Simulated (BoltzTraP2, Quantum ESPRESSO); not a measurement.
# Band extrema and thermoelectric coefficients of Cs2Se

How do electrons and holes move in Cs2Se? Find the band edges, their curvature and the transport coefficients against doping.

Main program and level: Quantum ESPRESSO 7.5; DFT LDA, scalar-relativistic, plane waves, PseudoDojo norm-conserving pseudopotentials.

Most raw output is cut from this account.

**1. Set-up**

It takes space group R-3m (No. 166, trigonal). Conventional cell: a = 5.978 Å, b = 5.978 Å, c = 14.614 Å, α = 90.00°, β = 90.00°, γ = 120.00°. Nearest to Cs lie 4 Se at 3.66 Å. Nearest to Se lie 8 Cs at 3.66 Å. Farther neighbours and most contacts between anions are not listed.

**2. A first look on a coarse mesh**

A cheap first run: it tells metal from semiconductor and sets the mesh and the occupations of what follows.

probe.in

```
&CONTROL
  calculation = 'scf'
  prefix      = 'x'
  outdir      = './tmp'
  pseudo_dir  = './pseudo'
  tprnfor     = .true.
  tstress     = .true.
  verbosity   = 'high'
/
&SYSTEM
  ibrav       = 0
  nat         = 3
  ntyp        = 2
  ecutwfc     = 86.0
  occupations = 'smearing'
  smearing    = 'gaussian'
  degauss     = 0.01
/
&ELECTRONS
  conv_thr         = 1.0d-07
  mixing_beta      = 0.7
  electron_maxstep = 100
/
ATOMIC_SPECIES
 Cs    132.9055  Cs.upf
 Se     78.9710  Se.upf
CELL_PARAMETERS angstrom
     2.988946144    1.725668861    4.871402000
    -2.988946144    1.725668861    4.871402000
     0.000000000   -3.451337722    4.871402000
ATOMIC_POSITIONS crystal
 Cs     0.749450000   0.749450000   0.749450000
 Cs     0.250550000   0.250550000   0.250550000
 Se     0.000000000   0.000000000   0.000000000
K_POINTS automatic
 6 6 6 0 0 0
```

Run with:

```bash
OMP_NUM_THREADS=1 mpirun -n 4 pw.x -nk 4 -in probe.in > probe.out
```

Wall time 45 s (4 MPI ranks of Arm Neoverse V2, shared host); peak memory 0.19 GiB.

Numbers from this step:

- free energy: -4576.4361 eV
- energy per atom: -1525.4787 eV
- volume per atom: 50.25 Å³
- pressure: -1.472 GPa
- gap on the ground-state mesh: 1.538 eV

The cell starts stretched (-1.5 GPa), and the mesh shows a gap of 1.54 eV.

**3. Relaxing the structure**

Gaps and masses hang on the geometry, which is therefore relaxed at this level first.

relax.in

```
&CONTROL
  calculation   = 'vc-relax'
  prefix        = 'x'
  outdir        = './tmp'
  pseudo_dir    = './pseudo'
  tprnfor       = .true.
  tstress       = .true.
  forc_conv_thr = 2.0d-05
  etot_conv_thr = 1.0d-07
  nstep         = 40
/
&SYSTEM
  ibrav       = 0
  nat         = 3
  ntyp        = 2
  ecutwfc     = 86.0
  occupations = 'fixed'
  nbnd        = 19
/
&ELECTRONS
  conv_thr         = 1.0d-11
  mixing_beta      = 0.7
  electron_maxstep = 100
/
&IONS
/
&CELL
  press_conv_thr = 0.1
/
ATOMIC_SPECIES
 Cs    132.9055  Cs.upf
 Se     78.9710  Se.upf
CELL_PARAMETERS angstrom
     2.988946144    1.725668861    4.871402000
    -2.988946144    1.725668861    4.871402000
     0.000000000   -3.451337722    4.871402000
ATOMIC_POSITIONS crystal
 Cs     0.749450000   0.749450000   0.749450000
 Cs     0.250550000   0.250550000   0.250550000
 Se     0.000000000   0.000000000   0.000000000
K_POINTS automatic
 6 6 6 0 0 0
```

Run with:

```bash
OMP_NUM_THREADS=1 mpirun -n 4 pw.x -nk 4 -in relax.in > relax.out
```

Elapsed: 14 min, on 4 MPI ranks; peak memory 0.19 GiB.

Step by step (22 of 24):

```
step  energy less that of the first step (eV)  largest force (eV/Å)  volume (Å³)
   1                                   0.0000                0.0083       150.76
   2                                  -0.0102                0.0082       149.62
   3                                  -0.0245                0.0079       147.94
   4                                  -0.0434                0.0075       145.43
   5                                  -0.0657                0.0066       141.72
   6                                  -0.0845                0.0050       136.28
   8                                  -0.0865                0.0039       133.95
   9                                  -0.0865                0.0038       133.95
  10                                  -0.0865                0.0036       133.95
  11                                  -0.0865                0.0034       133.95
  12                                  -0.0865                0.0031       133.95
  13                                  -0.0865                0.0026       133.95
  14                                  -0.0865                0.0020       133.95
  15                                  -0.0865                0.0010       133.95
  16                                  -0.0865                0.0005       133.95
  17                                  -0.0865                0.0007       133.95
  19                                  -0.0865                0.0012       133.95
  20                                  -0.0865                0.0013       133.95
  21                                  -0.0865                0.0013       133.95
  22                                  -0.0865                0.0009       133.95
  23                                  -0.0865                0.0005       133.95
  24                                  -0.0863                0.0005       133.95
```

```
     cell as run  before  after   change
           a (Å)   5.970  5.743   -3.8 %
           b (Å)   5.970  5.743   -3.8 %
           c (Å)   5.970  5.743   -3.8 %
           α (°)   60.09  60.00   -0.1 %
           β (°)   60.09  60.00   -0.1 %
           γ (°)   60.09  60.00   -0.1 %
volume (Å³/atom)   50.25  44.65  -11.1 %
```

The relaxed structure:

```cif
data_structure
_symmetry_space_group_name_H-M 'P 1'
_symmetry_Int_Tables_number 1
_cell_length_a 5.7433
_cell_length_b 5.7433
_cell_length_c 5.7433
_cell_angle_alpha 59.998
_cell_angle_beta 59.998
_cell_angle_gamma 59.998
_cell_volume 133.95
loop_
_atom_site_label
_atom_site_type_symbol
_atom_site_fract_x
_atom_site_fract_y
_atom_site_fract_z
_atom_site_occupancy
Cs1 Cs 0.75002 0.75002 0.75002 1
Cs2 Cs 0.24998 0.24998 0.24998 1
Se3 Se 0.00000 0.00000 0.00000 1
```

Numbers from this step:

| Property | Result |
| --- | --- |
| free energy | -4576.5224 eV |
| energy per atom | -1525.5075 eV |
| volume per atom | 44.65 Å³ |
| pressure | -3.33e-4 GPa |
| gap on the ground-state mesh | 1.724 eV |

The relaxation ends with a largest force of 4.8e-4 eV/Å.

**4. Ground state**

The self-consistent density of the unstrained cell, on which its band runs build.

scf.in

```
&CONTROL
  calculation = 'scf'
  prefix      = 'x'
  outdir      = './tmp'
  pseudo_dir  = './pseudo'
  tprnfor     = .true.
  tstress     = .true.
/
&SYSTEM
  ibrav       = 0
  nat         = 3
  ntyp        = 2
  ecutwfc     = 86.0
  occupations = 'fixed'
  nbnd        = 19
/
&ELECTRONS
  conv_thr         = 1.0d-12
  mixing_beta      = 0.7
  electron_maxstep = 100
/
ATOMIC_SPECIES
 Cs    132.9055  Cs.upf
 Se     78.9710  Se.upf
CELL_PARAMETERS angstrom
     2.871588622    1.657912464    4.689284584
    -2.871588622    1.657912464    4.689284584
     0.000000000   -3.315824928    4.689284584
ATOMIC_POSITIONS crystal
 Cs     0.750000000   0.750000000   0.750000000
 Cs     0.250000000   0.250000000   0.250000000
 Se     0.000000000   0.000000000   0.000000000
K_POINTS automatic
 6 6 6 0 0 0
```

Run with:

```bash
OMP_NUM_THREADS=1 mpirun -n 4 pw.x -nk 4 -in scf.in > scf.out
```

Elapsed: 61 s, on 4 MPI ranks; peak memory 0.18 GiB; 4.1 min of CPU time.

Numbers from this step:

| Item | Value |
| --- | --- |
| pressure | 0 GPa |

At this level the gap is 1.72 eV on the k-mesh of the self-consistent run, which can miss the band edges.

**5. Band mesh and path**

A mesh of 12×12×12 points at fixed density shows where the extrema lie and feeds the interpolation.

nscf.in, as its differences from scf.in of step 4:

```diff
@@ -1,3 +1,4 @@
 &CONTROL
-  calculation = 'scf'
+  verbosity = 'high'
+  calculation = 'nscf'
   prefix      = 'x'
@@ -5,6 +6,5 @@
   pseudo_dir  = './pseudo'
-  tprnfor     = .true.
-  tstress     = .true.
 /
 &SYSTEM
+  nbnd = 26
   ibrav       = 0
@@ -14,5 +14,6 @@
   occupations = 'fixed'
-  nbnd        = 19
 /
 &ELECTRONS
+  diago_full_acc = .true.
+  diago_thr_init = 1.0d-9
   conv_thr         = 1.0d-12
@@ -33,2 +34,2 @@
 K_POINTS automatic
- 6 6 6 0 0 0
+ 12 12 12 0 0 0
```

Run with:

```bash
OMP_NUM_THREADS=1 mpirun -n 4 pw.x -nk 4 -in nscf.in > nscf.out
```

Wall time 4.9 min (4 MPI ranks); peak memory 0.12 GiB.

This step gave:

```
gap on the band mesh : 1.724 eV
```

**6. Bands along a path**

Eigenvalues along a path through the zone show the dispersion between the points of the mesh.

A path through the symmetry points, for the eye.

bands.in, as its differences from nscf.in of step 5:

```diff
@@ -2,3 +2,3 @@
   verbosity = 'high'
-  calculation = 'nscf'
+  calculation = 'bands'
   prefix      = 'x'
@@ -33,3 +33,12 @@
  Se     0.000000000   0.000000000   0.000000000
-K_POINTS automatic
- 12 12 12 0 0 0
+K_POINTS crystal
+ 50
+   0.000000000  0.000000000  0.000000000 1
+   0.062500000  0.062500000  0.000000000 1
+   0.125000000  0.125000000  0.000000000 1
+   0.187500000  0.187500000  0.000000000 1
+   0.250000000  0.250000000  0.000000000 1
+   0.312500000  0.312500000  0.000000000 1
+   0.375000000  0.375000000  0.000000000 1
+   0.437500000  0.437500000  0.000000000 1
+      [... 42 more points cut here ...]
```

Run with:

```bash
OMP_NUM_THREADS=1 mpirun -n 4 pw.x -nk 4 -in bands.in > bands.out
```

Elapsed: 78 s, on 4 MPI ranks; peak memory 0.11 GiB.

The electronic bands at the labelled points (eV, zero at the Fermi or highest occupied level of the dense run; v1 is the highest filled band, c1 the lowest empty one):

```
    point     v3     v2     v1    c1    c2    c3    c4
        Γ  -0.75  -0.75  -0.75  1.72  3.20  3.20  5.58
  halfway  -0.94  -0.36  -0.36  3.12  3.28  3.57  5.32
        X  -0.93   0.00   0.00  2.42  3.82  4.12  5.13
  halfway  -0.84  -0.04  -0.03  2.48  3.86  4.23  5.00
        U  -0.64  -0.16  -0.11  2.57  4.00  4.57  4.88
jump to K  -0.64  -0.16  -0.11  2.57  4.00  4.57  4.88
  halfway  -0.66  -0.53  -0.39  2.99  3.56  3.92  4.65
        Γ  -0.75  -0.75  -0.75  1.72  3.20  3.20  5.58
  halfway  -0.67  -0.56  -0.56  2.76  3.65  3.65  4.54
        L  -0.39  -0.34  -0.34  3.28  4.30  4.30  4.69
  halfway  -0.40  -0.38  -0.20  2.81  4.34  4.52  4.56
        W  -0.42  -0.42  -0.05  2.67  4.12  4.12  4.85
  halfway  -0.77  -0.12  -0.03  2.54  3.89  4.27  4.98
        X  -0.93   0.00   0.00  2.42  3.82  4.12  5.13
```

On this path the gap is indirect, 1.72 eV, with the valence top at X and the conduction bottom at Γ. The least direct gap is 2.42 eV.

**7. Effective masses**

The curvature is taken from levels at small steps around each extremum, in 13 directions and at two step lengths.

Changes to bands.in since step 6:

```diff
@@ -34,11 +34,11 @@
 K_POINTS crystal
- 50
+ 159
    0.000000000  0.000000000  0.000000000 1
-   0.062500000  0.062500000  0.000000000 1
-   0.125000000  0.125000000  0.000000000 1
-   0.187500000  0.187500000  0.000000000 1
-   0.250000000  0.250000000  0.000000000 1
-   0.312500000  0.312500000  0.000000000 1
-   0.375000000  0.375000000  0.000000000 1
-   0.437500000  0.437500000  0.000000000 1
-      [... 42 more points cut here ...]
+   0.003656220 -0.003656220  0.000000000 1
+   0.002110920  0.002110920 -0.004221839 1
+   0.005970583  0.005970583  0.005970583 1
+   0.004077984 -0.001092692 -0.002985291 1
+   0.001092692 -0.004077984  0.002985291 1
+   0.006807178  0.001636501  0.004221839 1
+  -0.001636501 -0.006807178 -0.004221839 1
+      [... 151 more points cut here ...]
```

The job ended after 3.8 min (4 MPI ranks; peak memory 0.11 GiB; 15 min of CPU time).

Numbers from this step:

```
gap                             : 1.724 eV
least direct gap at the extrema : 2.424 eV
```

Principal masses from central differences at 0.008 and 0.03 1/Å; none where several bands meet, where no mass tensor could be fitted or where the gap at the point is too small for a parabola; 0.04 and 0.08 1/Å away from Γ, where the plane-wave count jumps with k. Band extrema:

```
      band  point  k1    k2    k3  valleys in the zone  degeneracy  E - E_VBM (eV)  direct gap there (eV)  m1 (m_e)  m2 (m_e)  m3 (m_e)  DOS mass of one valley (m_e)  conductivity mass (m_e)  non-parabolicity (1/eV)
conduction      Γ   0     0     0                    1           1           1.724                  2.475     0.308     0.308     0.308                         0.308                    0.308                        -
conduction      X   0  -0.5  -0.5                    3           1           2.424                  2.424     0.521       1.1       1.1                         0.857                    0.802                        -
   valence      X   0  -0.5  -0.5                    3           2               0                  2.424         -         -         -                             -                        -                        -
```

Cartesian directions of the cell. Directional masses, by row:

```
      band  point  branch from the edge  offset from the edge (eV)  m along 100 (m_e)  m along 010 (m_e)  m along 001 (m_e)  m along 110 (m_e)  m along 101 (m_e)  m along 011 (m_e)  m along 111 (m_e)
conduction      Γ                     1                          0              0.308              0.308              0.308              0.308              0.308              0.308              0.308
conduction      X                     1                          0              0.707              0.928              0.804               0.65               1.09               1.08              0.994
   valence      X                     1                          0               2.04               2.51               1.94               1.75               3.12               3.94               2.51
   valence      X                     2                          0               1.27               1.34               1.44               1.33               1.31                1.2               1.39
```

The band alignment (eV, zero at the valence-band maximum):

```
              energy (eV)
conduction Γ         1.72
conduction X         2.42
   valence X         0.00
   valence X         0.00
```

The refined gap is 1.724 eV, within a few meV of the value on the ground-state mesh. Spin–orbit coupling is left out, and with these heavy atoms it can move the edges and change the masses.

[end of part 1 of 2]

[Launcher and loader lines and one remark on files are left out of these logs.]

[Logs are printed without paths, hosts, clocks, repeated set-up lines and the standing remarks that a program may print on its own settings, such as how far it seeks lower states.]

[Hosts, paths, dates, database ids (printed as entryN), source tags and the programs' standing remarks are cut or masked in the printed files.]
